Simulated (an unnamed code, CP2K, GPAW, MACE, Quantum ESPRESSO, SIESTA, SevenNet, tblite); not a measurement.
**Forces in rock-salt LaS, size series (64 atoms), program by program**

Aim: forces, pressure of rock-salt LaS, size series (64 atoms) at one geometry, from other programs and methods, against plane-wave PBE.

Results are calculated, not measured.

### Step 1. The cell

The cell holds 64 atoms (32 La and 32 S), with edges of 11.71, 11.71 and 11.71 Å. Recipe: rock-salt LaS (a = 5.854 Å), 2 x 2 x 2 conventional cells; every coordinate displaced by a Gaussian of 0.03 Å. Then every atom was moved at random, 0.05 Å r.m.s. a Cartesian component. The density is 5.66 g/cm³.

### Step 2. The reference input

Quantum ESPRESSO 7.5: Kohn-Sham DFT, PBE, SSSP efficiency 1.3.0 pseudopotentials, plane waves. Its input, pw.in:

```
&control
  calculation = 'scf'
  pseudo_dir = './pseudo'
  outdir = './tmp'
  disk_io = 'none'
  tprnfor = .true.
  tstress = .true.
/
&system
  ibrav = 0
  nat = 64
  ntyp = 2
  ecutwfc = 60
  ecutrho = 480
  nosym = .true.
  occupations = 'smearing'
  smearing = 'fd'
  degauss = 0.003675
/
&electrons
  conv_thr = 3.2e-07
  electron_maxstep = 100
  mixing_beta = 0.2
  mixing_mode = 'local-TF'
  diagonalization = 'david'
/
ATOMIC_SPECIES
La 138.905 La.upf
S 32.060 S.upf
CELL_PARAMETERS angstrom
11.70800 0.00000 0.00000
0.00000 11.70800 0.00000
0.00000 0.00000 11.70800
ATOMIC_POSITIONS crystal
La 0.00205 0.00199 0.00234
S 0.24187 0.00433 0.99998
La 0.00288 0.24901 0.24711
S 0.25018 0.24054 0.24891
[... 58 atom lines left out ...]
La 0.75284 0.75540 0.49725
S 0.49243 0.75381 0.50019
K_POINTS gamma
```

```console
$ OMP_NUM_THREADS=1 mpirun -np 4 pw.x -in pw.in > output.txt
```

Wall time 26 min (4 MPI ranks of Arm Neoverse N1, shared host); peak memory 11 GiB; 1.8 h of CPU time.

It converged with an r.m.s. force component of 0.46 eV/Å and a pressure of 3.4 GPa.

### Step 3. What was run beside it

- CP2K 2026.2: Gaussian basis with GTH pseudopotentials and a plane-wave density; labels give functional, basis (MOLOPT sets; SR short-range, UZH the newer set with its own potentials), grid cutoff/relative cutoff and solver (OT: orbital transformation; TRS4, TC2, SIGN: linear-scaling purification with its sparsity filter), or its built-in tight binding.
- MACE: machine-learned potential, published weights.
- SIESTA 5.4.2: numerical atomic orbitals, whose automatically made sets are far from complete, with PseudoDojo norm-conserving potentials that we converted to its format (checked against plane waves on the same files for H, C, O, Si, Ge and Ca alone); labels give functional, basis size, energy shift and mesh cutoff.
- SevenNet: machine-learned potential, published weights.
- tblite 0.8.0: extended tight binding, driven from Python.

All use the same cell and atoms, and the electronic-structure runs the same k-mesh.

### Step 4. All runs compared

Differences are against the reference: forces as r.m.s. over components, share as that over the reference's r.m.s. force, slope as the fitted ratio of a run's forces to the reference's.

```
                                                          run  Δ force, r.m.s. (meV/Å)  share (%)  slope  Δ pressure (GPa)  cores  CPU time  memory (GiB)
                                                    reference                        -          -      -                 -      4     1.8 h            11
CP2K PBE, DZVP-MOLOPT-SR, 300/50 Ry, diagonalisation (coarse)                     55.5       12.1  1.001             0.483      2         -             -
         CP2K PBE, DZVP-MOLOPT-SR, 600/50 Ry, diagonalisation                     55.5       12.1  1.001             0.484      4         -             -
                                  MACE MP-0b2 small potential                      101       22.1  1.059             -1.69      1         -             -
                                  MACE MPA-0 medium potential                     82.5       18.0  0.981             -1.73      1         -             -
                  SIESTA PBE, DZP, shift 0.01 Ry, mesh 300 Ry                      113       24.7  1.106              2.00      2         -             -
                                      SevenNet l3i5 potential                     77.4       16.9  1.033             -1.58      1         -             -
                                              tblite GFN1-xTB                      248       54.1  0.487              2.23      1         -             -
```

Rows marked coarse were listed beforehand as settings not expected to be converged; some can still land near the reference.

Runs without a result: CP2K GFN1-xTB, diagonalisation (not converged); GPAW PBE, LCAO dzp, h 0.2 Å (cut off at its time limit); GPAW PBE, plane waves 450 eV (cut off at its time limit); GPAW PBE, LCAO dzp, h 0.22 Å (cut off at its time limit); GPAW PBE, LCAO szp(dzp), h 0.2 Å (stopped at the start); GPAW PBE, LCAO sz(dzp), h 0.2 Å (stopped at the start).

At other geometries of this session 6 more runs gave no result.

CPU time is summed over cores on shared hosts, so it is rough.

### Step 5. What came out

Forces lie from 12 % (CP2K PBE, DZVP-MOLOPT-SR, 300/50 Ry, diagonalisation, coarse) to 54 % (tblite GFN1-xTB) of the reference's r.m.s. force of 0.46 eV/Å away from it. The PBE runs in local orbitals, coarse settings apart, differ by 12 % (CP2K PBE, DZVP-MOLOPT-SR, 600/50 Ry, diagonalisation) to 25 % (SIESTA PBE, DZP, shift 0.01 Ry, mesh 300 Ry); basis, grid and potentials can all enter. Tight binding differs by 54 % (tblite GFN1-xTB); it is another model, with fitted parameters of its own, and the xTB methods hold dispersion. Machine-learned potentials differ by 17 % (SevenNet l3i5 potential) to 22 % (MACE MP-0b2 small potential); they were trained on other programs' data.

Runs with settings chosen to be coarse differ by 12 % (CP2K PBE, DZVP-MOLOPT-SR, 300/50 Ry, diagonalisation), their programs' other errors included. SIESTA PBE, DZP, shift 0.01 Ry, mesh 300 Ry stiffens the forces by a factor of 1.11 while following their directions (correlation 0.980). From CP2K PBE, DZVP-MOLOPT-SR, 300/50 Ry, diagonalisation to the finer CP2K PBE, DZVP-MOLOPT-SR, 600/50 Ry, diagonalisation the share goes from 12.1 to 12.1 %, so the grid isn't what parts these runs from the reference. Pressures at PBE, coarse settings apart, lie +0.48 to +2.00 GPa from the reference's.

Caveats: Periodic xTB results under one method name differ between programs and library versions. The reference's pressure holds the uncorrected Pulay stress of its 60 Ry basis, so small pressure differences may be the reference's own error. Machine-learned potentials mimic data converged in k, so the reference's own k-point error enters their differences. The electronic-structure runs sample only Γ, in a cell whose shortest periodic width is 12 Å, which is coarse for a cell with partly filled levels. Spin–orbit coupling is left out, which matters for the levels of the heavy elements. The reference's pressure of 3.4 GPa reflects the volume that the recipe set, positions that aren't this level's minimum and the coarse k-sampling. Where levels are smeared, the DFT runs use Fermi–Dirac occupations at 580 K (0.05 eV), and energies are free energies. The atoms were displaced at random, and shares hang on the size of the forces that this gives. The reference's cutoffs and mesh weren't converged further here.

[Logs are printed without paths, hosts, clocks, repeated set-up lines and the standing remarks that a program may print on its own settings, such as how far it seeks lower states.]

[Hosts, paths, dates, database ids (printed as entryN), source tags and the programs' standing remarks are cut or masked in the printed files.]

[Cells were taken only where this reference lay near another plane-wave run.]
